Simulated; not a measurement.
# Charge state −1 of Cl_S-Pd_Zn in ZnS (F-43m)

How does the lattice of ZnS (F-43m) respond to Cl_S-Pd_Zn at charge −1, and which states lie at the filling edge? The model is a cell of 54 host atoms with 1 S and 1 Zn taken out and 1 Cl and 1 Pd put in.

Calculated with an electronic-structure code; plane-wave PAW DFT, r2SCAN; relaxation and single points of a defect supercell at fixed charge in a uniform background.

## (1) The starting structure

The cell holds 54 atoms: 26 Zn, 26 S, 1 Cl and 1 Pd. Its edges and angles: a = 11.435 Å, b = 11.435 Å, c = 11.435 Å, α = 60.0°, β = 60.0°, γ = 60.0°. It derives from ZnS (space group F-43m). Nearest the centre at fractional (0.292, 0.625, 0.625): Cl10 at 1.17 Å, Pd35 at 1.17 Å, S16 at 2.94 Å, S12 at 2.94 Å, Zn33 at 2.94 Å, Zn17 at 2.94 Å, Zn29 at 2.94 Å, S28 at 2.94 Å. The cell carries charge −1.

Screening for the image-charge correction: ε∞ = 6.09, ε0 = 9.21, computed on the host (DFPT, PBEsol, on the r2SCAN cell), and a cell off the functional's own equilibrium shifts the ionic part.

The cell's shortest repeat is 11.4 Å.

## (2) Geometry, r2SCAN

Random displacements of about 0.05 Å break the site symmetry at the start, so that the relaxation can reach a distorted minimum if there is one. Forces are taken at one point at (¼, ¼, ¼). The cell holds 1 electron more than the neutral one, with a uniform background that keeps it neutral on the whole.

Input file qm1.relax/input.yaml:

```yaml
crystal:
  lattice:
    - [0.0, 8.08548368, 8.08548368]
    - [8.08548368, 0.0, 8.08548368]
    - [8.08548368, 8.08548368, 0.0]
  atoms:
    - { symbol: Zn, position: [0.0, 0.0, 0.0] }
    - { symbol: S, position: [0.25, 0.25, 0.25] }
    - { symbol: Zn, position: [0.0, 0.0, 0.33333333] }
    - { symbol: S, position: [0.25, 0.25, 0.58333333] }
    - { symbol: Zn, position: [0.0, 0.0, 0.66666667] }
    - { symbol: S, position: [0.25, 0.25, 0.91666667] }
    - { symbol: Zn, position: [0.0, 0.33333333, 0.0] }
    - { symbol: S, position: [0.25, 0.58333333, 0.25] }
    - { symbol: Zn, position: [0.0, 0.33333333, 0.33333333] }
    - { symbol: Cl, position: [0.25, 0.58333333, 0.58333333] }
    - { symbol: Zn, position: [0.0, 0.33333333, 0.66666667] }
    - { symbol: S, position: [0.25, 0.58333333, 0.91666667] }
    - { symbol: Zn, position: [0.0, 0.66666667, 0.0] }
    - { symbol: S, position: [0.25, 0.91666667, 0.25] }
    - { symbol: Zn, position: [0.0, 0.66666667, 0.33333333] }
    - { symbol: S, position: [0.25, 0.91666667, 0.58333333] }
    - { symbol: Zn, position: [0.0, 0.66666667, 0.66666667] }
    - { symbol: S, position: [0.25, 0.91666667, 0.91666667] }
    - { symbol: Zn, position: [0.33333333, 0.0, 0.0] }
    - { symbol: S, position: [0.58333333, 0.25, 0.25] }
    - { symbol: Zn, position: [0.33333333, 0.0, 0.33333333] }
    - { symbol: S, position: [0.58333333, 0.25, 0.58333333] }
    - { symbol: Zn, position: [0.33333333, 0.0, 0.66666667] }
    - { symbol: S, position: [0.58333333, 0.25, 0.91666667] }
    - { symbol: Zn, position: [0.33333333, 0.33333333, 0.0] }
    - { symbol: S, position: [0.58333333, 0.58333333, 0.25] }
    - { symbol: Zn, position: [0.33333333, 0.33333333, 0.33333333] }
    - { symbol: S, position: [0.58333333, 0.58333333, 0.58333333] }
    - { symbol: Zn, position: [0.33333333, 0.33333333, 0.66666667] }
    - { symbol: S, position: [0.58333333, 0.58333333, 0.91666667] }
    - { symbol: Zn, position: [0.33333333, 0.66666667, 0.0] }
    - { symbol: S, position: [0.58333333, 0.91666667, 0.25] }
    - { symbol: Zn, position: [0.33333333, 0.66666667, 0.33333333] }
    - { symbol: S, position: [0.58333333, 0.91666667, 0.58333333] }
    - { symbol: Pd, position: [0.33333333, 0.66666667, 0.66666667] }
    - { symbol: S, position: [0.58333333, 0.91666667, 0.91666667] }
    - { symbol: Zn, position: [0.66666667, 0.0, 0.0] }
    - { symbol: S, position: [0.91666667, 0.25, 0.25] }
    - { symbol: Zn, position: [0.66666667, 0.0, 0.33333333] }
    - { symbol: S, position: [0.91666667, 0.25, 0.58333333] }
    - { symbol: Zn, position: [0.66666667, 0.0, 0.66666667] }
    - { symbol: S, position: [0.91666667, 0.25, 0.91666667] }
    - { symbol: Zn, position: [0.66666667, 0.33333333, 0.0] }
    - { symbol: S, position: [0.91666667, 0.58333333, 0.25] }
    - { symbol: Zn, position: [0.66666667, 0.33333333, 0.33333333] }
    - { symbol: S, position: [0.91666667, 0.58333333, 0.58333333] }
    - { symbol: Zn, position: [0.66666667, 0.33333333, 0.66666667] }
    - { symbol: S, position: [0.91666667, 0.58333333, 0.91666667] }
    - { symbol: Zn, position: [0.66666667, 0.66666667, 0.0] }
    - { symbol: S, position: [0.91666667, 0.91666667, 0.25] }
    - { symbol: Zn, position: [0.66666667, 0.66666667, 0.33333333] }
    - { symbol: S, position: [0.91666667, 0.91666667, 0.58333333] }
    - { symbol: Zn, position: [0.66666667, 0.66666667, 0.66666667] }
    - { symbol: S, position: [0.91666667, 0.91666667, 0.91666667] }
  host:
    repeats: [3, 3, 3]
    atoms:
      - { symbol: Zn, position: [0.0, 0.0, 0.0] }
      - { symbol: S, position: [0.75, 0.75, 0.75] }
total_charge: -1
basis:
  ecutwfc: 500
  xc_grid: 2
hamiltonian:
  xc: r2scan
  pseudopotentials: { kind: paw, paw: { folder: soft_1 } }
kpoints:
  mp_grid: { grid: [1, 1, 1], shift: [0.25, 0.25, 0.25] }
scf:
  occupations: { method: fixed }
  max_iter: 100
output:
  forces: true
  charged_corrections:
    epsilon: 6.09
    static_epsilon: 9.21
    defect_position: [0.291667, 0.625, 0.625]
relax:
  f_tol: 0.02
  max_steps: 80
  random_displacement: { amplitude: 0.05, seed: 3510 }
checkpoint:
  write: "../qm1.relax.run"
  compress: false
  write_wavefunctions: true
  write_every: 100000
```

Command:

```bash
$ dft run input.yaml --threads 4 --pin off --max-ram 15073MiB --backend cpu --events-out ev --progress --plain --runs-dir out
```

Numbers of over 12 decimals in the logs are rounded to 6 here.

What it wrote:

```text
[... repeated set-up lines and file paths are left out, and long positions are rounded to six places ...]
Engine: dft, aarch64-unknown-linux-gnu
Pseudopotentials: kind: paw
Pseudopotential: Zn, paw, valence charge 12, recommended cutoff 500 eV (meta_gga), soft_1/Zn.paw
Pseudopotential: S, paw, valence charge 6, recommended cutoff 500 eV (meta_gga), soft_1/S.paw
Pseudopotential: Cl, paw, valence charge 7, recommended cutoff 500 eV (meta_gga), soft_1/Cl.paw
Pseudopotential: Pd, paw, valence charge 18, recommended cutoff 500 eV (meta_gga), soft_1/Pd.paw
Functional definition: r2SCAN
  parameter k0 = 0.174
  parameter k1 = 0.065
  parameter a1 = 4.9479
  exchange = r2scan_x(k0 = k0, k1 = k1, a1 = a1)
  correlation = r2scan_c
Crystal: 54 atoms, lattice volume = 1057.178 Å³
Basis set: ecut = 500 eV, 26813 PW (Γ), exchange–correlation on 180×180×180 points (8 copies of the dense FFT grid, shifted against one another)
Bands: 301, of which v1, the nominal top of the filled ones, is band 247 counted from 1 (246 counted from 0)
Symmetry: 1 space group operations
k-points: 1
Non-local potential: Zn, projectors of the file, l = 0: 2, l = 1: 2, l = 2: 3, l = 3: 1
Non-local potential: S, projectors of the file, l = 0: 2, l = 1: 2, l = 2: 1
Non-local potential: Cl, projectors of the file, l = 0: 2, l = 1: 2, l = 2: 1
Non-local potential: Pd, projectors of the file, l = 0: 2, l = 1: 2, l = 2: 2, l = 3: 1
PAW form: soft (Blöchl's): semilocal exchange-correlation on the pseudo side does not see the compensation charge
PAW frozen core: Zn, regenerated for the run's functional (the file was generated under x = pbe(κ = 0.804, μ = 0.219515), c = pbe(β = 0.066725))
PAW frozen core: S, regenerated for the run's functional (the file was generated under x = pbe(κ = 0.804, μ = 0.219515), c = pbe(β = 0.066725))
PAW frozen core: Cl, regenerated for the run's functional (the file was generated under x = pbe(κ = 0.804, μ = 0.219515), c = pbe(β = 0.066725))
PAW frozen core: Pd, regenerated for the run's functional (the file was generated under x = pbe(κ = 0.804, μ = 0.219515), c = pbe(β = 0.066725))
PAW one-centre angular grid: Zn, 590 points (default); XC on 160 Gauss nodes
PAW one-centre angular grid: S, 302 points (default); XC on 160 Gauss nodes
PAW one-centre angular grid: Cl, 302 points (default); XC on 160 Gauss nodes
PAW one-centre angular grid: Pd, 590 points (default); XC on 160 Gauss nodes
Initial density: superposition of atomic densities (chi_scale 0.1, normalization cell, long waves kept (reshape's long-wave potential 0.33 eV rms))
Initial wavefunctions: pseudopotential atomic-orbital guess
Functional: x = r2scan, c = r2scan; τ floored in thin density (d = 2e-4 eV/Å³)
SCF iter   1: F=—  HF=-118144.495991 eV  |F-HF|=—  |Δ(HF+E_count)|=         —  Δρ=1.19e-1  dr2=4.11e2  dr2_τ=8.15e0  ethr=3.10e-3  ⟨swp⟩=5.0  Hψ=1115  notcnv=0  defer=45
preconditioner: auto → Resta (q_TF=auto, 2.403 Å⁻¹)  ε∞=5.5  [insulator: Δε(μ)=0.035 eV  Ē_g=11.815 eV  n_scr=258 (ndim 8)  ℏωp=25.2 eV  f_vac=0.000  ε∞_Penn≈5.5]
SCF iter   2: F=—  HF=-118160.125057 eV  |F-HF|=—  |Δ(HF+E_count)|=    1.56e1  Δρ=8.58e-2  dr2=1.14e2  dr2_τ=1.50e1  ethr=3.10e-3  ⟨swp⟩=7.0  Hψ=1052  notcnv=0  defer=52
SCF iter   3: F=—  HF=-118136.944736 eV  |F-HF|=—  |Δ(HF+E_count)|=    2.32e1  Δρ=4.51e-2  dr2=3.95e1  dr2_τ=8.63e-1  ethr=3.10e-3  ⟨swp⟩=5.0  Hψ=813  notcnv=0  defer=52
SCF iter   4: F=—  HF=-118127.455738 eV  |F-HF|=—  |Δ(HF+E_count)|=    9.49e0  Δρ=1.10e-2  dr2=1.39e0  dr2_τ=4.62e-2  ethr=3.10e-3  ⟨swp⟩=4.0  Hψ=635  notcnv=0  defer=52
SCF iter   5: F=—  HF=-118127.593960 eV  |F-HF|=—  |Δ(HF+E_count)|=   1.38e-1  Δρ=1.05e-2  dr2=1.49e0  dr2_τ=3.22e-2  ethr=2.82e-4  ⟨swp⟩=4.0  Hψ=582  notcnv=0  defer=52
SCF iter   6: F=—  HF=-118127.251755 eV  |F-HF|=—  |Δ(HF+E_count)|=   3.42e-1  Δρ=3.26e-3  dr2=1.73e-1  dr2_τ=4.32e-3  ethr=2.82e-4  ⟨swp⟩=2.0  Hψ=546  notcnv=0  defer=52
SCF iter   7: F=—  HF=-118127.235857 eV  |F-HF|=—  |Δ(HF+E_count)|=   1.59e-2  Δρ=1.61e-3  dr2=4.03e-2  dr2_τ=1.38e-3  ethr=3.50e-5  ⟨swp⟩=4.0  Hψ=509  notcnv=0  defer=52
SCF iter   8: F=—  HF=-118127.232649 eV  |F-HF|=—  |Δ(HF+E_count)|=   3.21e-3  Δρ=5.60e-4  dr2=7.92e-3  dr2_τ=3.66e-4  ethr=8.16e-6  ⟨swp⟩=3.0  Hψ=585  notcnv=0  defer=52
SCF iter   9: F=—  HF=-118127.232824 eV  |F-HF|=—  |Δ(HF+E_count)|=   1.75e-4  Δρ=3.52e-4  dr2=2.06e-3  dr2_τ=1.72e-5  ethr=1.60e-6  ⟨swp⟩=2.0  Hψ=468  notcnv=0  defer=52
SCF iter  10: F=—  HF=-118127.232400 eV  |F-HF|=—  |Δ(HF+E_count)|=   4.24e-4  Δρ=9.10e-5  dr2=1.37e-4  dr2_τ=1.03e-5  ethr=4.17e-7  ⟨swp⟩=3.0  Hψ=476  notcnv=0  defer=52
SCF iter  11: F=-118127.232392 eV  HF=-118127.232393 eV  |F-HF|=1.15e-6  |Δ(HF+E_count)|=   6.44e-6  Δρ=2.27e-5  dr2=9.52e-6  dr2_τ=2.81e-7  ethr=2.02e-9  ⟨swp⟩=4.0  Hψ=1349  notcnv=0
SCF 1 converged in 11 iterations: F = -118127.232392 eV  dr2 = 9.52e-6
  greatest PAW one-centre occupation: 1.001 electrons in one spin orbital (limit 2), on the Pd atom at site 34 (counted from 0), in its partial waves of l = 0
relax step   1: F+E_penalty+E_count = -118127.23239220 eV  Δ(F+E_penalty+E_count) = +0.000e0 eV  max|allowed force component| = 1.129e0 eV/Å  Δτ_max = 0.0000 Å  (11 SCF iters, dr2 threshold 1.00e-5 eV, accepted)
[... the SCF cycles and remarks between the steps are left out from here to the last step ...]
relax step   2: F+E_penalty+E_count = -118128.20033170 eV  Δ(F+E_penalty+E_count) = -9.679e-1 eV  max|allowed force component| = 5.344e-1 eV/Å  Δτ_max = 0.1008 Å  (7 SCF iters, dr2 threshold 7.96e-5 eV, accepted)
relax step   3: F+E_penalty+E_count = -118128.51534983 eV  Δ(F+E_penalty+E_count) = -3.150e-1 eV  max|allowed force component| = 1.977e-1 eV/Å  Δτ_max = 0.1768 Å  (8 SCF iters, dr2 threshold 1.78e-5 eV, accepted)
relax step   4: F+E_penalty+E_count = -118128.57697653 eV  Δ(F+E_penalty+E_count) = -6.163e-2 eV  max|allowed force component| = 1.481e-1 eV/Å  Δτ_max = 0.0885 Å  (8 SCF iters, dr2 threshold 5.35e-6 eV, accepted)
relax step   5: F+E_penalty+E_count = -118128.62893854 eV  Δ(F+E_penalty+E_count) = -5.196e-2 eV  max|allowed force component| = 1.641e-1 eV/Å  Δτ_max = 0.1950 Å  (8 SCF iters, dr2 threshold 3.00e-6 eV, accepted)
relax step   6: F+E_penalty+E_count = -118128.67803216 eV  Δ(F+E_penalty+E_count) = -4.909e-2 eV  max|allowed force component| = 1.118e-1 eV/Å  Δτ_max = 0.1950 Å  (7 SCF iters, dr2 threshold 1.51e-5 eV, accepted)
relax step   7: F+E_penalty+E_count = -118128.71531235 eV  Δ(F+E_penalty+E_count) = -3.728e-2 eV  max|allowed force component| = 6.715e-2 eV/Å  Δτ_max = 0.1924 Å  (8 SCF iters, dr2 threshold 5.81e-6 eV, accepted)
relax step   8: F+E_penalty+E_count = -118128.73781154 eV  Δ(F+E_penalty+E_count) = -2.250e-2 eV  max|allowed force component| = 4.299e-2 eV/Å  Δτ_max = 0.1950 Å  (8 SCF iters, dr2 threshold 1.63e-6 eV, accepted)
relax step   9: F+E_penalty+E_count = -118128.73908578 eV  Δ(F+E_penalty+E_count) = -1.274e-3 eV  max|allowed force component| = 4.202e-2 eV/Å  Δτ_max = 0.0546 Å  (8 SCF iters, dr2 threshold 6.66e-7 eV, accepted)
relax step  10: F+E_penalty+E_count = -118128.74110424 eV  Δ(F+E_penalty+E_count) = -2.018e-3 eV  max|allowed force component| = 1.195e-2 eV/Å  Δτ_max = 0.0225 Å  (7 SCF iters, dr2 threshold 7.24e-7 eV, accepted)
iter 1 solved again at ethr=1.26e-10 eV; its pass at ethr=3.10e-3 eV (dr2=6.22e-7 eV) is discarded
SCF iter   1: F=—  HF=-118128.741105 eV  |F-HF|=—  |Δ(HF+E_count)|=         —  Δρ=1.02e-5  dr2=6.24e-7  dr2_τ=8.06e-9  ethr=1.26e-10  ⟨swp⟩=1.0  Hψ=771  notcnv=0  defer=50
SCF iter   2: F=—  HF=-118128.741105 eV  |F-HF|=—  |Δ(HF+E_count)|=   3.01e-7  Δρ=4.10e-6  dr2=1.24e-7  dr2_τ=4.41e-9  ethr=1.26e-10  ⟨swp⟩=2.0  Hψ=468  notcnv=0  defer=50
SCF iter   3: F=-118128.741105 eV  HF=-118128.741105 eV  |F-HF|=2.08e-9  |Δ(HF+E_count)|=   3.43e-8  Δρ=1.30e-6  dr2=3.54e-8  dr2_τ=3.63e-10  ethr=2.02e-11  ⟨swp⟩=5.0  Hψ=1022  notcnv=0
SCF 11 converged in 3 iterations: F = -118128.741105 eV  dr2 = 3.54e-8
relax step  11: F+E_penalty+E_count = -118128.74110501 eV  Δ(F+E_penalty+E_count) = -7.705e-7 eV  max|allowed force component| = 1.195e-2 eV/Å  Δτ_max = 0.0000 Å  (3 SCF iters, accepted)
NSCF: frozen V_eff on 1 k-points
the band table was solved once a step of the walk had ended and its energy, with any forces and stress, was formed, with the checks that follow a solve (1323 applications of the Hamiltonian). They found nothing against the state; [...]
iter 1 solved again at ethr=7.17e-12 eV; its pass at ethr=3.10e-3 eV (dr2=3.54e-8 eV) is discarded
SCF iter   1: F=—  HF=-118128.741105 eV  |F-HF|=—  |Δ(HF+E_count)|=         —  Δρ=1.30e-6  dr2=3.54e-8  dr2_τ=3.63e-10  ethr=7.17e-12  ⟨swp⟩=1.0  Hψ=839  notcnv=0
SCF iter   2: F=-118128.741105 eV  HF=-118128.741105 eV  |F-HF|=5.82e-10  |Δ(HF+E_count)|=   4.83e-9  Δρ=9.20e-7  dr2=1.91e-8  dr2_τ=1.59e-10  ethr=7.17e-12  ⟨swp⟩=3.0  Hψ=638  notcnv=0
SCF 12 converged in 2 iterations: F = -118128.741105 eV  dr2 = 1.91e-8
NSCF: frozen V_eff on 1 k-points
the band table was solved once a step of the walk had ended and its energy, with any forces and stress, was formed, with the checks that follow a solve (918 applications of the Hamiltonian). They found nothing against the state; [...]
SCF converged after 2 iterations
Free energy (F): -118128.741105 eV
Harris-Foulkes:  -118128.741105 eV  (|F-HF|=5.82e-10)
Internal energy: -118128.741105 eV  (E = F + TS)
E sigma→0 (E₀):  -118128.741105 eV
Fermi energy:    7.491587 eV
--- Per-component energies (eV) ---
  E_band       = -360.249460
  E_kinetic    = 7183.518818
  E_local      = -62825.599092  (includes V_loc(G=0)·N_el)
  E_nonlocal   = 22792.013910
  E_hartree    = 24173.745217
  E_xc         = -4249.024121
  E_vxc        = -3987.699810  (∫ρ·V_xc dr)
  E_paw        = -70374.335263  (= ΣΔE_a)
  E_vpaw       = -12068.996631  (= ΣTr[D̂ρ^β])
  E_aug_tail   = 0.002012  (compensation charges beyond the density's cutoff)
  E_vtau       = 199.021815  (kinetic-family band-sum trace: ∫τ·v_τ [+ j·A + Jᵃ·Aᵃ] dr)
  E_ewald      = -34820.872123
  E_core_change = -8.190463  (= ΣΔE_core)
  E_smearing   = -0.000000  (= −TS)
  E_closure    = 0.000000  (closes the sum)
  E_deformation_potential = -12.016357  (in the stress; not in F)
  Σ components = -118128.741105   (vs F -118128.741105, Δ=0.00e0)
--- Forces (eV/Å), atoms counted from 1 ---
  atom   1  Zn    -0.00308286    -0.00273781    -0.00450060
  atom   2  S     -0.00090551     0.00233024     0.00561808
  [... 2 atoms left out ...]
  atom   5  Zn    -0.00923518    -0.00111357    -0.00074892
  [... 4 atoms left out ...]
  atom  10  Cl    -0.00364611    -0.00104652     0.00095958
  [... 1 atom left out ...]
  atom  12  S      0.00587144     0.00804736     0.00125992
  atom  13  Zn    -0.00749023     0.00045237    -0.00533368
  [... 2 atoms left out ...]
  atom  16  S      0.00441923     0.00003789     0.00782337
  atom  17  Zn     0.00407303    -0.00008780    -0.00202420
  [... 10 atoms left out ...]
  atom  28  S      0.00311807     0.00518869     0.00551252
  atom  29  Zn    -0.00245797     0.00192064    -0.00014998
  [... 3 atoms left out ...]
  atom  33  Zn    -0.00216804     0.00339220     0.00266913
  [... 1 atom left out ...]
  atom  35  Pd     0.00139474     0.00306115     0.00149859
  [... 19 atoms left out ...]
  max |Σ_I F_I| component: 1.04e-3 eV/Å
--- Charged-cell corrections in eV (Makov–Payne, q = -1.000 e, ε = 9.210) ---
  F (periodic)     = -118128.741105  (uncorrected; the corrections below are reported, never added to it)
  E_corr1          = +0.221642  (monopole, q²α_M/2εL)
  F Makov-Payne    = -118128.519463  (F + E_corr1; no measured alignment; for a localised charge, not one spread in a band: unchecked)
  no potential alignment in this run, which stands beside a crystal: run the host's input off dft write-host-input, and read the two finished runs by dft place-levels (neither reads a slab, a wire or a sheet, whose cell leaves a vacuum)
--- Band table (eV) ---
  k-point 0: bands = ["-77.7164", "-42.6994", "-42.6973", "-42.6803", [... 293 left out ...] "13.0285", "13.0339", "13.0349", "13.1144"]
--- Relaxed structure (11 steps of the walk, 11 accepted, 0 SCFs on fresh bases) ---
  F+E_penalty+E_count = -118128.74110501 eV   max|allowed force component| = 1.195e-2 eV/Å
  atoms:
    - { symbol: Zn, position: [0.000725, -0.000661, -0.000755] }
    - { symbol: S, position: [0.250453, 0.250214, 0.250028] }
    [... 2 atoms left out ...]
    - { symbol: Zn, position: [0.000414, 0.001172, 0.666867] }
    [... 4 atoms left out ...]
    - { symbol: Cl, position: [0.245330, 0.578850, 0.578816] }
    [... 1 atom left out ...]
    - { symbol: S, position: [0.240776, 0.574293, 0.929356] }
    - { symbol: Zn, position: [0.000551, 0.666958, 0.001007] }
    [... 2 atoms left out ...]
    - { symbol: S, position: [0.240657, 0.929695, 0.574162] }
    - { symbol: Zn, position: [-0.016950, 0.670771, 0.670736] }
    [... 10 atoms left out ...]
    - { symbol: S, position: [0.596303, 0.574396, 0.574263] }
    - { symbol: Zn, position: [0.337203, 0.316502, 0.670708] }
    [... 3 atoms left out ...]
    - { symbol: Zn, position: [0.337163, 0.670805, 0.316402] }
    [... 1 atom left out ...]
    - { symbol: Pd, position: [0.370780, 0.704517, 0.704165] }
    [... 19 atoms left out ...]
```

It took 5.1 min on 4 threads of Arm Neoverse V2, shared host; peak memory 3 GiB.

Relaxation path:

```
step  energy less that of the first step (eV)  largest force component (eV/Å)
   1                                   0.0000                          1.1286
   2                                  -0.9679                          0.5344
   3                                  -1.2830                          0.1977
   4                                  -1.3446                          0.1481
   5                                  -1.3965                          0.1641
   6                                  -1.4456                          0.1118
   7                                  -1.4829                          0.0672
   8                                  -1.5054                          0.0430
   9                                  -1.5067                          0.0420
  10                                  -1.5087                          0.0119
  11                                  -1.5087                          0.0119
```

The atoms that moved most (Å, from the sites as typed, ahead of the random displacement, the mean shift of all atoms taken out):

```
atom      dx      dy      dz  length
Pd35   0.606   0.604   0.606   1.048
Zn31  -0.126  -0.125   0.015   0.178
Zn23  -0.124   0.014  -0.125   0.177
Zn53   0.009  -0.119  -0.118   0.168
Zn29  -0.106   0.062  -0.108   0.164
Zn17   0.063  -0.106  -0.107   0.164
Zn33  -0.106  -0.108   0.061   0.164
 S16   0.028  -0.152   0.027   0.157
```

The largest force component ends at 0.0119 eV/Å, within the tolerance of 0.02 eV/Å. The energy fell by 1.51 eV, counted from the randomly displaced start.

Neighbours of the ideal centre at the end:

```
atom  distance (Å)
Cl10         1.295
Pd35         2.220
 S12         3.013
 S16         3.016
 S28         3.017
Zn29         3.095
Zn17         3.095
Zn33         3.096
```

(Continued in part 2 of 2.)

[Logs are printed without paths, hosts, clocks, repeated set-up lines and the standing remarks that a program may print on its own settings, such as how far it seeks lower states.]

[Hosts, paths, dates, database ids (printed as entryN), source tags and the programs' standing remarks are cut or masked in the printed files.]

[A defect's name tells the site on which it was built; relaxed atoms can leave that site.]

[For some hosts the program warned that the k-mesh of the response run may be too coarse for force constants and the static dielectric constant; such warnings are not shown here.]
